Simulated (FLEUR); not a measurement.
# Collinear magnetic orders of GdTe with FLEUR, part 2 of 3

Aim: find out whether GdTe carries moments, and which collinear order costs least.

FLEUR MaX-R8.1; PBEsol with U = 6.7 eV, J = 0.7 eV on Gd f; all-electron FLAPW, Dirac cores, scalar-relativistic bands.

So far, largest spin moment in the muffin-tin sphere (μB): step 2 (start 1: ferro +) 7.16.

## (3) Start 2: antiferro q=(0,0,1/2) +-

Reversing part of the moments tests the sign of the couplings between them.

The cell is doubled to 4 atoms to hold this order. The mesh is halved along the doubled vector, so that both cells sample the same points. The k list default-1 (kpts.xml, not shown) is a Γ-centred 6×6×3 mesh.

inp.xml reads:

```
<?xml version="1.0" encoding="UTF-8" standalone="no"?>
<fleurInput fleurInputVersion="0.39">
   <comment>
      GdTe
   </comment>
   <calculationSetup>
      <cutoffs Kmax="3.6" Gmax="10.8" GmaxXC="10.8" numbands="0"/>
      <scfLoop itmax="130" minDistance="0.0001" maxIterBroyd="15" imix="Anderson" alpha="0.05" precondParam="0.0" spinf="2.0" sdNocoIR="T"/>
      <coreElectrons ctail="T" frcor="F" kcrel="0" coretail_lmax="0"/>
      <xcFunctional name="PBEs" relativisticCorrections="F"/>
      <magnetism jspins="2"/>
      <soc l_soc="F" theta="0.0" phi="0.0" spav="F"/>
      <expertModes spex="0" secvar="F"/>
      <geometryOptimization l_f="F" forcealpha="1.0" forcemix="BFGS" epsdisp="0.00001" epsforce="0.00001"/>
      <ldaU l_linMix="F" mixParam="0.05" spinf="1.0"/>
   </calculationSetup>
   <cell>
      <bzIntegration valenceElectrons="68.0" mode="hist" fermiSmearingEnergy="0.00293995">
         <kPointListSelection listName="default-1"/>
         <xi:include xmlns:xi="http://www.w3.org/2001/XInclude" href="kpts.xml"> </xi:include>
      </bzIntegration>
      <xi:include xmlns:xi="http://www.w3.org/2001/XInclude" href="sym.xml"> </xi:include>
      <bulkLattice scale="1.0">
         <bravaisMatrix>
            <row-1>    0.0000000000000000     5.8825827481224611     5.8825827481224611</row-1>
            <row-2>    5.8825827481224611     0.0000000000000000     5.8825827481224611</row-2>
            <row-3>   11.7651654962449221    11.7651654962449221     0.0000000000000000</row-3>
         </bravaisMatrix>
      </bulkLattice>
   </cell>
   <atomSpecies>
      <species name="Gadolinium7.000" element="Gd" atomicNumber="64">
         <mtSphere radius="2.8" gridPoints="925" logIncrement="0.014"/>
         <atomicCutoffs lmax="10" lnonsphr="8"/>
         <electronConfig flipSpins="F">
            <coreConfig>(1s1/2) (2s1/2) (2p1/2) (2p3/2) (3s1/2) (3p1/2) (3p3/2) (4s1/2) (3d3/2) (3d5/2) (4p1/2) (4p3/2) (4d3/2) (4d5/2)</coreConfig>
            <valenceConfig>(5s1/2) (5p1/2) (5p3/2) (6s1/2) (4f5/2) (4f7/2) (5d3/2) (5d5/2)</valenceConfig>
            <stateOccupation state="(4f5/2)" spinUp="2.5" spinDown="0.5"/>
            <stateOccupation state="(4f7/2)" spinUp="4.0" spinDown="0.0"/>
            <stateOccupation state="(5d3/2)" spinUp="0.4" spinDown="0.0"/>
            <stateOccupation state="(5d5/2)" spinUp="0.6" spinDown="0.0"/>
         </electronConfig>
         <energyParameters s="6" p="6" d="5" f="4"/>
         <ldaU l="3" U="6.7" J="0.7" l_amf="F"/>
         <lo type="SCLO" l="0" n="5" eDeriv="0"/>
         <lo type="SCLO" l="1" n="5" eDeriv="0"/>
      </species>
      <species name="Gadolinium-7.000" element="Gd" atomicNumber="64">
         <mtSphere radius="2.8" gridPoints="925" logIncrement="0.014"/>
         <atomicCutoffs lmax="10" lnonsphr="8"/>
         <electronConfig flipSpins="F">
            <coreConfig>(1s1/2) (2s1/2) (2p1/2) (2p3/2) (3s1/2) (3p1/2) (3p3/2) (4s1/2) (3d3/2) (3d5/2) (4p1/2) (4p3/2) (4d3/2) (4d5/2)</coreConfig>
            <valenceConfig>(5s1/2) (5p1/2) (5p3/2) (6s1/2) (4f5/2) (4f7/2) (5d3/2) (5d5/2)</valenceConfig>
            <stateOccupation state="(4f5/2)" spinUp="0.5" spinDown="2.5"/>
            <stateOccupation state="(4f7/2)" spinUp="0.0" spinDown="4.0"/>
            <stateOccupation state="(5d3/2)" spinUp="0.0" spinDown="0.4"/>
            <stateOccupation state="(5d5/2)" spinUp="0.0" spinDown="0.6"/>
         </electronConfig>
         <energyParameters s="6" p="6" d="5" f="4"/>
         <ldaU l="3" U="6.7" J="0.7" l_amf="F"/>
         <lo type="SCLO" l="0" n="5" eDeriv="0"/>
         <lo type="SCLO" l="1" n="5" eDeriv="0"/>
      </species>
      <species name="Tellurium (Te)" element="Te" atomicNumber="52">
         <mtSphere radius="2.8" gridPoints="925" logIncrement="0.014"/>
         <atomicCutoffs lmax="10" lnonsphr="8"/>
         <electronConfig flipSpins="F">
            <coreConfig>(1s1/2) (2s1/2) (2p1/2) (2p3/2) (3s1/2) (3p1/2) (3p3/2) (4s1/2) (3d3/2) (3d5/2) (4p1/2) (4p3/2)</coreConfig>
            <valenceConfig>(5s1/2) (4d3/2) (4d5/2) (5p1/2) (5p3/2)</valenceConfig>
            <stateOccupation state="(5p1/2)" spinUp="0.666667" spinDown="0.666667"/>
            <stateOccupation state="(5p3/2)" spinUp="1.333333" spinDown="1.333333"/>
         </electronConfig>
         <energyParameters s="5" p="5" d="5" f="4"/>
         <lo type="SCLO" l="2" n="4" eDeriv="0"/>
      </species>
   </atomSpecies>
   <atomGroups>
      <atomGroup species="Gadolinium7.000">
         <relPos label="                   1">.0000000000 .0000000000 .0000000000</relPos>
         <force calculate="T" relaxXYZ="TTT"/>
      </atomGroup>
      <atomGroup species="Gadolinium-7.000">
         <relPos label="                   2">.0000000000 .0000000000 1.000/2.000</relPos>
         <force calculate="T" relaxXYZ="TTT"/>
      </atomGroup>
      <atomGroup species="Tellurium (Te)">
         <relPos label="                   3">1.000/2.000 1.000/2.000 1.000/4.000</relPos>
         <relPos label="                   4">1.000/2.000 1.000/2.000 -1.000/4.000</relPos>
         <force calculate="T" relaxXYZ="TTT"/>
      </atomGroup>
   </atomGroups>
   <output dos="F" band="F" slice="F">
      <bandDOS minEnergy="-.5*Htr" maxEnergy="0.5*Htr" sigma="0.015" storeEVData="T"/>
      <plotting iplot="0" polar="F">
         <plot TwoD="T" vec1="  1.0  0.0  0.0" vec2="  0.0  1.0  0.0" vec3="  0.0  0.0  1.0" zero="  0.0  0.0  0.0" file="plot"/>
      </plotting>
      <moessbauerParams electricFieldGradient="F" isomerShift="F" coreHyperfine="F" valenceHyperfine="F"/>
   </output>
</fleurInput>
```

crystal.txt reads:

```
GdTe
&input film=F cartesian=F /
0.00000000000  3.11292873160  3.11292873160
3.11292873160  0.00000000000  3.11292873160
6.22585746320  6.22585746320  0.00000000000
1.8897261246
1.0 1.0 1.0

4
64 0.00000000000  0.00000000000  0.00000000000 : 7.000
64 0.00000000000  0.00000000000  0.50000000000 : -7.000
52 0.50000000000  0.50000000000  0.25000000000
52 0.50000000000  0.50000000000  0.75000000000

&kpt div1=6 div2=6 div3=3 gamma=T /
```

Run with:

```sh
$ OMP_NUM_THREADS=1 inpgen -f crystal.txt > inpgen.log  # inp.xml is then edited as shown
$ OMP_NUM_THREADS=1 mpirun -n 4 fleur_MPI > fleur.log
```

Log:

```text
[banner, memory and clock lines left out]
Welcome to FLEUR        (www.flapw.de)
      MaX-Release 8.1          (www.max-centre.eu)

 ========== k-point set info ==========
 Selected k-point list: default-1
 k-point list type: mesh
 0 x 0 x 0
 Number of k points: 36

 ------------Calculation Setup---------------------------
 Number of PE/node        :            4
 Number of OMP-threads    :            1
 k-points in parallel     :            4
 pe's per k-point         :            1
 No of k-point loops      :            9
 Eigenvalue solver        :       lapack
 Number of basis functions:          703
 Approximate size of matrices (H+S) per k-point:         0.007 GB
 Iteration:     1   Distance:      20.26636930 me/bohr^3
 Iteration:     2   Distance:      19.34019235 me/bohr^3
 Iteration:     3   Distance:       2.87603445 me/bohr^3
 Iteration:     4   Distance:       0.93999806 me/bohr^3
 Iteration:     5   Distance:       0.55490283 me/bohr^3
 Iteration:     6   Distance:       0.15067927 me/bohr^3
 Iteration:     7   Distance:       0.13379910 me/bohr^3
 Iteration:     8   Distance:       0.07127832 me/bohr^3
 Iteration:     9   Distance:       0.01602649 me/bohr^3
 Iteration:    10   Distance:       0.01371095 me/bohr^3
 Iteration:    11   Distance:       0.00331394 me/bohr^3
 Iteration:    12   Distance:       0.00323327 me/bohr^3
 Iteration:    13   Distance:       0.00074350 me/bohr^3
 Iteration:    14   Distance:       0.00048224 me/bohr^3
 Iteration:    15   Distance:       0.00011923 me/bohr^3
 Iteration:    16   Distance:       0.00010570 me/bohr^3
 Iteration:    17   Distance:       0.00005736 me/bohr^3

 ********************************************************************
 Run finished successfully
 Stop message:
   all done
 ********************************************************************

--- out.xml (last complete iteration) ---
<iteration numberForCurrentRun="   17" overallNumber="   17">
         [... left out ...]
         <bandgap value="0.0000036913" units="eV"/>
         <sumValenceSingleParticleEnergies value="-30.0713435794" units="Htr"/>
         <FermiEnergy value="0.3318582117" units="Htr"/>
         <valenceDensity>
            <mtCharges spin="1">
               <mtCharge atomType="1" total="11.6084496" s="1.0686496" p="2.9843785" d="0.5761078" f="6.9767409"/>
               <mtCharge atomType="2" total="4.3813098" s="1.0543570" p="2.9568825" d="0.3267475" f="0.0407030"/>
               <mtCharge atomType="3" total="7.3654125" s="0.8085905" p="1.5087353" d="5.0395393" f="0.0066928"/>
            </mtCharges>
            <mtCharges spin="2">
               <mtCharge atomType="1" total="4.3813096" s="1.0543570" p="2.9568824" d="0.3267475" f="0.0407029"/>
               <mtCharge atomType="2" total="11.6084497" s="1.0686496" p="2.9843785" d="0.5761078" f="6.9767410"/>
               <mtCharge atomType="3" total="7.3654125" s="0.8085905" p="1.5087353" d="5.0395393" f="0.0066928"/>
            </mtCharges>
            <spinDependentCharge spin="1" total="34.0000002" interstitial="3.2794157" mtSpheres="30.7205844"/>
            <spinDependentCharge spin="2" total="33.9999998" interstitial="3.2794156" mtSpheres="30.7205843"/>
            <totalCharge value="68.0000000000"/>
         </valenceDensity>
         [... left out ...]
         <magneticMomentsInMTSpheres units="muBohr">
            <globalMagMoment atomType="1" vec="0.00000   0.00000   7.22714"/>
            <localMagMoment atomType="1" vec="0.00000   0.00000   7.22714"/>
            <globalMagMoment atomType="2" vec="0.00000   0.00000  -7.22714"/>
            <localMagMoment atomType="2" vec="0.00000   0.00000  -7.22714"/>
            <globalMagMoment atomType="3" vec="0.00000   0.00000   0.00000"/>
            <localMagMoment atomType="3" vec="0.00000   0.00000   0.00000"/>
         </magneticMomentsInMTSpheres>
         [... left out ...]
         <totalEnergy value="   -36141.6806096418" units="Htr">
            <sumOfEigenvalues value="   -22130.8746347649">
               <coreElectrons value="-22100.8032911854"/>
               <valenceElectrons value="-30.0713435794"/>
            </sumOfEigenvalues>
            <densityCoulombPotentialIntegral value="-59987.5526477366"/>
            <densityEffectivePotentialIntegral value="-61092.3759845829"/>
            <chargeDenXCDenIntegral value="-839.7093691402"/>
            <FockExchangeEnergyValence value="0.0000000000"/>
            <FockExchangeEnergyCore value="0.0000000000"/>
         [... left out ...]
            <dftUCorrection value="-1.5332970445"/>
            <tkbTimesEntropy value="0.0015226562"/>
            <freeEnergy value="-36141.6821322980"/>
            <extrapolationTo0K value="-36141.6813709699"/>
         </totalEnergy>
         [... left out ...]
         <ldaUDensityMatrixConvergence>
            <distance spin="1" distance="0.000002"/>
            <distance spin="2" distance="0.000002"/>
         </ldaUDensityMatrixConvergence>
         <densityConvergence units="me/bohr^3">
            <chargeDensity spin="1" distance="0.0000386860"/>
            <chargeDensity spin="2" distance="0.0000387729"/>
            <overallChargeDensity distance="0.0000520591"/>
            <spinDensity distance="0.0000573563"/>
         </densityConvergence>
      </iteration>
```

Wall time 58 s (4 MPI ranks of Intel Xeon 6975P-C (Granite Rapids), shared host); peak memory 0.55 GiB; 3.9 min of CPU time.

Spin moment in the muffin-tin sphere by atom:

| atom | spin moment in the muffin-tin sphere (μB) |
| --- | --- |
| Gd1 | 7.23 |
| Gd2 | -7.23 |
| Te3 | 0.00 |
| Te4 | 0.00 |

Read from the output:

| Item | Value |
| --- | --- |
| free energy | -983465.2721 eV |
| program's band gap on this mesh (in a metal only a level spacing) | 3.69e-6 eV |
| magnetization | 0 μB |
| final state | antiferromagnetic |

It lies 25.2 meV a seeded atom under the first start, and its largest moment is 7.23 μB against 7.16 μB.

## (4) Start 3: antiferro q=(0,1/2,1/2) +-

Another pattern of signs weighs the neighbour shells otherwise.

This order needs a doubled cell of 4 atoms. The mesh is halved along the doubled vector, so that both cells sample the same points. The k list default-1 (kpts.xml, not shown) is a Γ-centred 6×3×6 mesh.

inp.xml, as its differences from that of step 3:

```diff
@@ -25,4 +25,4 @@
             <row-1>    0.0000000000000000     5.8825827481224611     5.8825827481224611</row-1>
-            <row-2>    5.8825827481224611     0.0000000000000000     5.8825827481224611</row-2>
-            <row-3>   11.7651654962449221    11.7651654962449221     0.0000000000000000</row-3>
+            <row-2>   11.7651654962449221     0.0000000000000000    11.7651654962449221</row-2>
+            <row-3>   11.7651654962449221     5.8825827481224611     5.8825827481224611</row-3>
          </bravaisMatrix>
@@ -82,3 +82,3 @@
       <atomGroup species="Gadolinium-7.000">
-         <relPos label="                   2">.0000000000 .0000000000 1.000/2.000</relPos>
+         <relPos label="                   2">.0000000000 1.000/2.000 .0000000000</relPos>
          <force calculate="T" relaxXYZ="TTT"/>
@@ -86,4 +86,7 @@
       <atomGroup species="Tellurium (Te)">
-         <relPos label="                   3">1.000/2.000 1.000/2.000 1.000/4.000</relPos>
-         <relPos label="                   4">1.000/2.000 1.000/2.000 -1.000/4.000</relPos>
+         <relPos label="                   3">1.000/2.000 .0000000000 1.000/2.000</relPos>
+         <force calculate="T" relaxXYZ="TTT"/>
+      </atomGroup>
+      <atomGroup species="Tellurium (Te)">
+         <relPos label="                   4">1.000/2.000 1.000/2.000 1.000/2.000</relPos>
          <force calculate="T" relaxXYZ="TTT"/>
```

crystal.txt reads:

```
GdTe
&input film=F cartesian=F /
0.00000000000  3.11292873160  3.11292873160
6.22585746320  0.00000000000  6.22585746320
6.22585746320  3.11292873160  3.11292873160
1.8897261246
1.0 1.0 1.0

4
64 0.00000000000  0.00000000000  0.00000000000 : 7.000
64 0.00000000000  0.50000000000  0.00000000000 : -7.000
52 0.50000000000  0.00000000000  0.50000000000
52 0.50000000000  0.50000000000  0.50000000000

&kpt div1=6 div2=3 div3=6 gamma=T /
```

Log:

```text
[banner, memory and clock lines left out]
Welcome to FLEUR        (www.flapw.de)
      MaX-Release 8.1          (www.max-centre.eu)

 ========== k-point set info ==========
 Selected k-point list: default-1
 k-point list type: mesh
 0 x 0 x 0
 Number of k points: 36

 [... set-up left out ...]
 Iteration:     1   Distance:      20.21477496 me/bohr^3
 Iteration:     2   Distance:      19.29377743 me/bohr^3
 Iteration:     3   Distance:       3.00116032 me/bohr^3
 Iteration:     4   Distance:       1.11045611 me/bohr^3
 Iteration:     5   Distance:       0.57011714 me/bohr^3
[...]
[... left out ...]
            <freeEnergy value="-36141.6802874199"/>
            <extrapolationTo0K value="-36141.6794877339"/>
         </totalEnergy>
         [... left out ...]
         <ldaUDensityMatrixConvergence>
            <distance spin="1" distance="0.000002"/>
            <distance spin="2" distance="0.000002"/>
         </ldaUDensityMatrixConvergence>
         <densityConvergence units="me/bohr^3">
            <chargeDensity spin="1" distance="0.0000630493"/>
            <chargeDensity spin="2" distance="0.0000630509"/>
            <overallChargeDensity distance="0.0000862748"/>
            <spinDensity distance="0.0000919670"/>
         </densityConvergence>
      </iteration>
```

Wall time 55 s (4 MPI ranks); peak memory 0.53 GiB.

Spin moment in the muffin-tin sphere by atom:

| atom | spin moment in the muffin-tin sphere (μB) |
| --- | --- |
| Gd1 | 7.15 |
| Gd2 | -7.15 |
| Te3 | 0.01 |
| Te4 | -0.01 |

This step gave:

- free energy: -983465.2219 eV
- magnetization: 0 μB
- final state: antiferromagnetic

It lies level with the first start, and its largest moment is 7.15 μB against 7.16 μB.

## (5) Energies of the orders

Free energies are divided by the number of seeded atoms, so that cells of unlike size compare. Wavevectors q in the names are fractions of the primitive cell's reciprocal vectors.

Orders:

| start | final state | typed order kept | energy over the lowest (meV a seeded atom) | largest sphere moment (μB) | net moment (μB a primitive cell) | mesh matched | CPU time (s) |
| --- | --- | --- | --- | --- | --- | --- | --- |
| ferro + | ferromagnetic | yes | 25.19 | 7.163 | 7.265 | yes | 36.89 |
| antiferro q=(0,0,1/2) +- | antiferromagnetic | yes | 0 | 7.227 | 0 | yes | 231.4 |
| antiferro q=(0,1/2,1/2) +- | antiferromagnetic | yes | 25.1 | 7.151 | 0 | yes | 217.1 |

(Part 2 of 3 ends here.)

[Logs and program files are shortened in this print: banners, set-up blocks, solver, clock and traceback lines can be left out without a mark of their own.]

[Logs are printed without paths, hosts, clocks, repeated set-up lines and the standing remarks that a program may print on its own settings, such as how far it seeks lower states.]

[Hosts, paths, dates, database ids (printed as entryN), source tags and the programs' standing remarks are cut or masked in the printed files.]

[Where a cell is said to come from a database of computed structures, the database is the Materials Project.]
